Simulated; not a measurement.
# Cubic perovskite-type RbCaH3, size series (135 atoms): a short ab initio trajectory

Wanted: a short trajectory of cubic perovskite-type RbCaH3, size series (135 atoms) with its pair distributions.

Main program and level: unnamed code; Kohn-Sham DFT, PBE, PAW (set soft_2), plane waves.

## 1. Starting point

The cell holds 135 atoms: 27 Rb, 27 Ca and 81 H. Cell: a = 13.641 Å, b = 13.641 Å, c = 13.641 Å, α = 90.0°, β = 90.0°, γ = 90.0°. It derives from RbCaH3 (cubic perovskite-type), repeated 3×3×3. Cubic perovskite-type RbCaH3 (cell 4.547, 4.547, 4.547, 90, 90, 90), 3 x 3 x 3 conventional cells; every coordinate displaced by a Gaussian of 0.05 Å.

Limits known from the start: The Brillouin zone is sampled at Γ only, in a cell whose shortest periodic width is 14 Å.

## 2. Single point at the start

A single point comes first, to see the forces before anything moves.

input.yaml reads:

```yaml
crystal:
  lattice:
    - [13.641, 0.0, 0.0]
    - [0.0, 13.641, 0.0]
    - [0.0, 0.0, 13.641]
  atoms:
    - { symbol: Rb, position: [0.007, 0.00332, 0.0009] }
    - { symbol: Ca, position: [0.16873, 0.16475, 0.17302] }
    - { symbol: H, position: [0.16411, 0.16166, 0.9957] }
    - { symbol: H, position: [0.00084, 0.16925, 0.17123] }
    [... 125 atom lines left out ...]
    - { symbol: H, position: [0.83951, 0.66401, 0.49835] }
    - { symbol: Rb, position: [0.66535, 0.6639, 0.66644] }
    - { symbol: Ca, position: [0.83816, 0.83071, 0.82537] }
    - { symbol: H, position: [0.83327, 0.82989, 0.66605] }
    - { symbol: H, position: [0.67168, 0.83076, 0.83582] }
    - { symbol: H, position: [0.82937, 0.66398, 0.83664] }
kpoints:
  mp_grid: { grid: [1, 1, 1] }
hamiltonian:
  xc: pbe
scf:
  occupations: { method: gaussian, width: 0.05 }
output:
  forces: true
  stress: true
```

Run with:

```bash
$ dft run input.yaml --threads 4 --pin off --max-ram 15872MiB --backend cpu --events-out ev --progress --plain --runs-dir out
```

Elapsed: 21 s, on 4 threads of Arm Neoverse V2, shared host; peak memory 3.1 GiB.

The run gave:

| Property | Result |
| --- | --- |
| free energy | -138609.9665 eV |
| free energy per atom | -1026.7405 eV/atom |
| SCF cycles | 7 |
| pressure | -0.002932 GPa |
| r.m.s. force component | 0.1938 eV/Å |
| longest force | 0.9033 eV/Å |
| Fermi energy | 3.954 eV |

The r.m.s. force component of 0.19 eV/Å and the pressure of -0.0029 GPa set the starting point.

Length of the force by element:

```
element  coordination  atoms  mean length of the force (eV/Å)  spread   least   most
     Ca           all     27                            0.500   0.242  0.0519  0.903
      H           all     81                            0.227   0.161  0.0283  0.694
     Rb           all     27                            0.133  0.0669  0.0253  0.285
```

## 3. Dynamics started at 300 K

A Nosé–Hoover thermostat steers the temperature while disturbing the dynamics little. The time step is 0.5 fs, short enough for the stretching of bonds to hydrogen.

input.yaml: that of step 2 with these lines changed.

```diff
@@ -16 +16,8 @@
   stress: true
+md:
+  timestep: 0.5
+  n_steps: 202
+  ensemble: nvt_nose_hoover
+  temperature: 300
+  initial_velocities: maxwell_boltzmann
+  seed: 6261
```

Wall time 36 min (4 threads); peak memory 3.3 GiB; 2.3 h of CPU time.

The program notes that the SCF threshold is loose for the stress and it switched symmetry off.

Rows from the run:

```
time (fs)  T (K)  potential (meV/atom)  conserved (meV/atom)
      0.0    300                   0.0                  0.00
      6.5    234                   8.5                  0.01
     13.5    203                  12.5                  0.01
     20.0    194                  13.7                  0.01
     27.0    225                  10.0                  0.01
     33.5    223                  10.7                  0.01
     40.5    199                  14.0                  0.01
     47.0    218                  12.1                  0.01
     54.0    188                  16.3                  0.01
     60.5    184                  17.3                  0.01
     67.5    197                  16.2                  0.01
     74.0    204                  15.9                  0.01
     81.0    191                  18.0                  0.01
     87.5    173                  20.8                  0.01
     94.5    198                  18.1                  0.01
    101.0    194                  19.0                  0.01
```

Mean square displacement from the first frame to the last: Rb 0.065 Å², Ca 0.042 Å², H 0.066 Å².

Mean square displacement against time lag:

```
time lag (fs)  Ca (Å²)   H (Å²)  Rb (Å²)
          0.5   2.7e-6   1.3e-4   2.1e-6
          2.5   6.7e-5  0.00311   5.2e-5
          4.5   2.2e-4  0.00973   1.7e-4
          6.5   4.5e-4   0.0194   3.5e-4
          8.5   7.5e-4   0.0311   6.0e-4
         10.5  0.00113   0.0440   9.1e-4
         13.0  0.00170   0.0603  0.00139
         15.0  0.00222   0.0727  0.00185
         17.0  0.00281   0.0837  0.00237
         19.0  0.00344   0.0933  0.00295
         21.0  0.00413    0.101  0.00359
         23.0  0.00487    0.108  0.00429
         25.5  0.00586    0.115  0.00525
         27.5  0.00670    0.120  0.00609
         29.5  0.00758    0.124  0.00699
         31.5  0.00848    0.128  0.00795
         33.5  0.00941    0.132  0.00897
         35.5   0.0104    0.136   0.0100
         38.0   0.0115    0.139   0.0115
         40.0   0.0125    0.140   0.0127
         42.0   0.0135    0.140   0.0139
         44.0   0.0144    0.139   0.0152
         46.0   0.0154    0.136   0.0166
         48.0   0.0164    0.132   0.0180
         50.5   0.0176    0.126   0.0198
```

The drift taken off is the plain mean over atoms, not the centre of mass, so with hydrogen in the cell the heavy atoms' values at short lags are too large.

Over the second half of 101 fs the temperature averages 192 K with swings of 10 K r.m.s. The conserved energy stays within 0.02 meV/atom. From first frame to last H has the largest mean square displacement, 0.066 Å² at the end; the farthest move is 0.47 Å. The mean temperature of 192 K lies well off the 300 K of the input, so the thermostat hasn't yet brought the run to equilibrium. The run spans 0.10 ps, too short for its means to be equilibrium values.

## 4. Structure statistics late in the run

The g(r) is a mean over the second half; what follows it is taken at the last frame.

Bonds before and after, by the cutoffs listed below:

```
pair  bonds before  bonds after  mean before (Å)  mean after (Å)  spread before (Å)  spread after (Å)
H-Ca           162          162            2.276           2.285              0.071             0.093
```

Density 2.27 g/cm³, 18.80 Å³ an atom.

Mean of 14 frames. Pair distribution functions g(r), in bins of 0.2 Å:

```
r (Å)  total   H-H  H-Ca  H-Rb  Ca-Ca  Ca-Rb  Rb-Rb
 2.00   0.05  0.00  0.22  0.00   0.00   0.00   0.00
 2.20   2.11  0.00  8.77  0.00   0.00   0.00   0.00
 2.40   1.26  0.00  5.25  0.00   0.00   0.00   0.00
 2.60   0.04  0.00  0.15  0.03   0.00   0.00   0.00
 2.80   0.29  0.18  0.00  0.91   0.00   0.00   0.00
 3.00   1.70  2.19  0.00  3.79   0.00   0.00   0.00
 3.20   2.96  4.51  0.00  5.55   0.00   0.00   0.00
 3.40   1.61  2.41  0.00  3.08   0.00   0.00   0.00
 3.60   0.42  0.34  0.00  1.02   0.00   0.71   0.00
 3.80   0.60  0.02  0.00  0.15   0.00   6.91   0.00
 4.00   0.79  0.06  0.00  0.02   0.00   9.40   0.17
 4.20   0.35  0.33  0.00  0.00   0.08   2.19   1.27
 4.40   0.66  1.07  0.00  0.00   3.74   0.10   2.96
 4.60   0.99  1.48  0.11  0.00   6.46   0.00   4.30
 4.80   0.66  0.55  1.50  0.00   0.57   0.00   2.07
 5.00   1.25  0.20  4.83  0.03   0.00   0.00   0.11
 5.20   1.38  0.67  4.12  0.61   0.00   0.00   0.00
 5.40   1.57  1.79  0.99  2.86   0.00   0.00   0.00
 5.60   1.78  2.23  0.04  4.05   0.00   0.00   0.00
 5.80   0.91  1.33  0.00  1.80   0.00   0.00   0.02
 6.00   0.25  0.46  0.00  0.29   0.00   0.00   0.45
 6.20   0.44  0.81  0.00  0.02   1.48   0.00   2.06
 6.40   1.03  1.43  0.22  0.01   6.46   0.00   5.02
 6.60   0.99  1.01  1.67  0.06   2.92   0.00   2.50
 6.80   1.21  0.46  3.75  0.45   0.00   0.00   0.75
 7.00   1.21  1.00  2.05  1.48   0.00   0.07   0.07
 7.20   1.26  1.62  0.36  2.12   0.00   0.99   0.00
 7.40   1.06  0.90  0.01  1.31   0.00   5.22   0.14
```

Bonds by pair of elements; cutoffs follow the first minimum of g(r), held within bounds set by covalent radii, and pairs that aren't listed don't count as bonded:

```
pair A-B  cutoff (Å)  bonds  mean length (Å)  spread (Å)  shortest (Å)  B about A  A about B
    H-Ca        2.93    162             2.29       0.093          2.06          2          6
    H-Rb        3.64    309             3.20        0.19          2.64       3.81       11.4
```

The cutoff for H-Rb falls short of the minimum of g(r), so counts run low and odd coordinations can be artefacts.

How many atoms have how many bonded neighbours:

```
element  mean  4   5   6  10  11  12
     Ca     6  0   0  27   0   0   0
      H  5.82  1  13  67   0   0   0
     Rb  11.4  0   0   0   3   9  15
```

Bond angles, per cent of each kind in bins of 5°:

```
angle (°)  Ca-H-Rb  Rb-H-Rb  H-Ca-H  Ca-H-Ca
    75–80      0.2      1.6     2.0      0.0
    80–85     14.4      9.7    12.6      0.0
    85–90     37.4     19.5    25.7      0.0
    90–95     33.3     21.7    24.9      0.0
   95–100     11.7     12.2    12.8      0.0
  100–105      2.8      2.0     1.7      0.0
  105–110      0.3      0.0     0.2      0.0
  110–115      0.0      0.0     0.0      0.0
  115–120      0.0      0.0     0.0      0.0
  120–125      0.0      0.0     0.0      0.0
  125–130      0.0      0.0     0.0      0.0
  130–135      0.0      0.0     0.0      0.0
  135–140      0.0      0.0     0.0      0.0
  140–145      0.0      0.0     0.0      0.0
  145–150      0.0      0.0     0.0      0.0
  150–155      0.0      0.0     0.0      0.0
  155–160      0.0      0.2     0.0      1.2
  160–165      0.0      1.4     0.2     12.3
  165–170      0.0      5.4     5.4     30.9
  170–175      0.0     15.8     7.9     39.5
  175–180      0.0     10.4     6.4     16.0
```

Bond angles (no mean is given where the spread exceeds 20°):

```
  angle  count  mean (°)  spread (°)
Ca-H-Rb    618      90.2         4.8
Rb-H-Rb    442         -           -
 H-Ca-H    405         -           -
Ca-H-Ca     81       170         4.4
```

For some of the pairs, g(r) has its first main peak near 3.22 Å (H-H), 2.27 Å (H-Ca), 3.18 Å (H-Rb), 4.54 Å (Ca-Ca), 3.93 Å (Ca-Rb) and 4.61 Å (Rb-Rb). The Ca-H-Rb angle averages 90° with a spread of 5°.

## 5. Single point at the last frame

The last frame is solved once more, with the analyses that the dynamics left out.

input.yaml reads:

```yaml
crystal:
  lattice:
    - [13.641, 0.0, 0.0]
    - [0.0, 13.641, 0.0]
    - [0.0, 0.0, 13.641]
  atoms:
    - { symbol: Rb, position: [0.01517, 0.00326, 0.99743] }
    - { symbol: Ca, position: [0.17428, 0.16629, 0.15858] }
    - { symbol: H, position: [0.16959, 0.15868, 0.98544] }
    - { symbol: H, position: [0.00018, 0.15983, 0.17246] }
    [... 125 atom lines left out ...]
    - { symbol: H, position: [0.82182, 0.66792, 0.4861] }
    - { symbol: Rb, position: [0.64423, 0.6692, 0.67241] }
    - { symbol: Ca, position: [0.83216, 0.83716, 0.84203] }
    - { symbol: H, position: [0.83648, 0.81961, 0.67953] }
    - { symbol: H, position: [0.66668, 0.83144, 0.81811] }
    - { symbol: H, position: [0.84085, 0.66782, 0.84372] }
kpoints:
  mp_grid: { grid: [1, 1, 1] }
hamiltonian:
  xc: pbe
scf:
  occupations: { method: gaussian, width: 0.05 }
output:
  forces: true
  stress: true
  populations: true
  dos:
    method: { smearing: { sigma: 0.1 } }
    de: 0.1
    projected: { site_lists: { Ca: [Ca], H: [H], Rb: [Rb] } }
  eigenvalues: true
  write_density: true
  write_potential: true
  volumetric_format: npy
```

Run time: 39 s. Hardware: 4 threads; peak memory 3.1 GiB; 2.5 min of CPU time.

The run gave:

```yaml
free_energy: -138607.3981 eV
free_energy_per_atom: -1026.7215 eV/atom
scf_cycles: 7
pressure: 0.208 GPa
r_m_s_force_component: 0.2344 eV/Å
longest_force: 0.9978 eV/Å
fermi_energy: 4.044 eV
spacing_of_highest_filled_and_lowest_empty_level: 3.474 eV
spilling_of_the_projection: 0.01082
```

Length of the force by element:

```
element  coordination  atoms  mean length of the force (eV/Å)  spread   least   most
     Ca           all     27                            0.484   0.203   0.124  0.998
      H           all     81                            0.325   0.184  0.0352  0.941
     Rb           all     27                            0.332   0.142  0.0541  0.658
```

Löwdin charges by element (they lack the spilled electrons, 0.048 e an atom on average):

```
element  coordination  atoms  mean charge (e)  spread   least    most
     Ca           all     27             1.53  0.0027    1.53    1.54
      H           all     81           -0.650  0.0048  -0.660  -0.637
     Rb           all     27            0.653  0.0024   0.648   0.657
```

States in the cell by windows of 1 eV, zero at the Fermi level; the larger projections on atomic orbitals stand beside the total:

```
from (eV)  to (eV)  total   H s  Rb s  Ca s
      -10       -5    0.0   0.0   0.0   0.0
       -5       -4    5.3   2.6   1.3   1.3
       -4       -3   33.7  20.8   3.7   7.8
       -3       -2  103.8  90.1   4.0   3.0
       -2       -1   19.2  17.4   0.3   0.1
       -1        1    0.0   0.0   0.0   0.0
        1        2   19.2   1.0   7.6   0.8
        2        3   52.9   0.8   9.0   1.4
        3        4  101.0   1.3   4.9   6.4
```

Between -26 and -10 eV lie 324 more states.

The stored curve holds about 486 of the 594 electrons; the rest, give or take the few that broadening carries across the Fermi level, lie in deeper levels below its range.

The levels nearest the highest filled one (over half full), pooled over k-points and spins:

```
level less the highest filled one (eV)  occupation
                                -0.199           2
                                -0.186           2
                                -0.155           2
                               -0.0913           2
                                -0.059           2
                                     0           2
                                  3.47           0
                                  3.48           0
                                  3.55           0
                                  3.58           0
                                  3.61           0
                                  3.62           0
```

Mean Löwdin charges: Ca +1.53, H -0.65, Rb +0.65 e (they miss 1.1 % of the electrons, so they add up to more than the cell's charge).

## 6. What came out

```json
{
 "mean temperature, second half": "191.7 K",
 "temperature swing, second half": "9.652 K",
 "mean pressure, second half": "0.2982 GPa",
 "slope of the conserved energy against time, by least squares": "0.0347 meV/atom/ps",
 "free energy per atom": "-1026.7215 eV/atom",
 "density": "2.271 g/cm³",
 "pressure": "0.208 GPa",
 "r.m.s. force component": "0.2344 eV/Å",
 "gap (highest filled to lowest empty level)": "3.474 eV",
 "wall time of the 3 DFT runs": "37 min"
}
```

What this shows: Over the second half of 101 fs the temperature averages 192 K with swings of 10 K r.m.s. The conserved energy stays within 0.02 meV/atom. The mean temperature of 192 K lies well off the 300 K of the input, so the thermostat hasn't yet brought the run to equilibrium. The run spans 0.10 ps, too short for its means to be equilibrium values. The highest filled and lowest empty levels differ by 3.47 eV at Γ alone; the mesh holds the band edges only if they fold onto it, so the gap at this level can be narrower or closed, while semilocal functionals tend to narrow gaps against experiment.

What to keep in mind: The pressure of a single frame lacks the kinetic term, about 0.14 GPa here.

[Logs are printed without paths, hosts, clocks, repeated set-up lines and the standing remarks that a program may print on its own settings, such as how far it seeks lower states.]

[Hosts, paths, dates, database ids (printed as entryN), source tags and the programs' standing remarks are cut or masked in the printed files.]
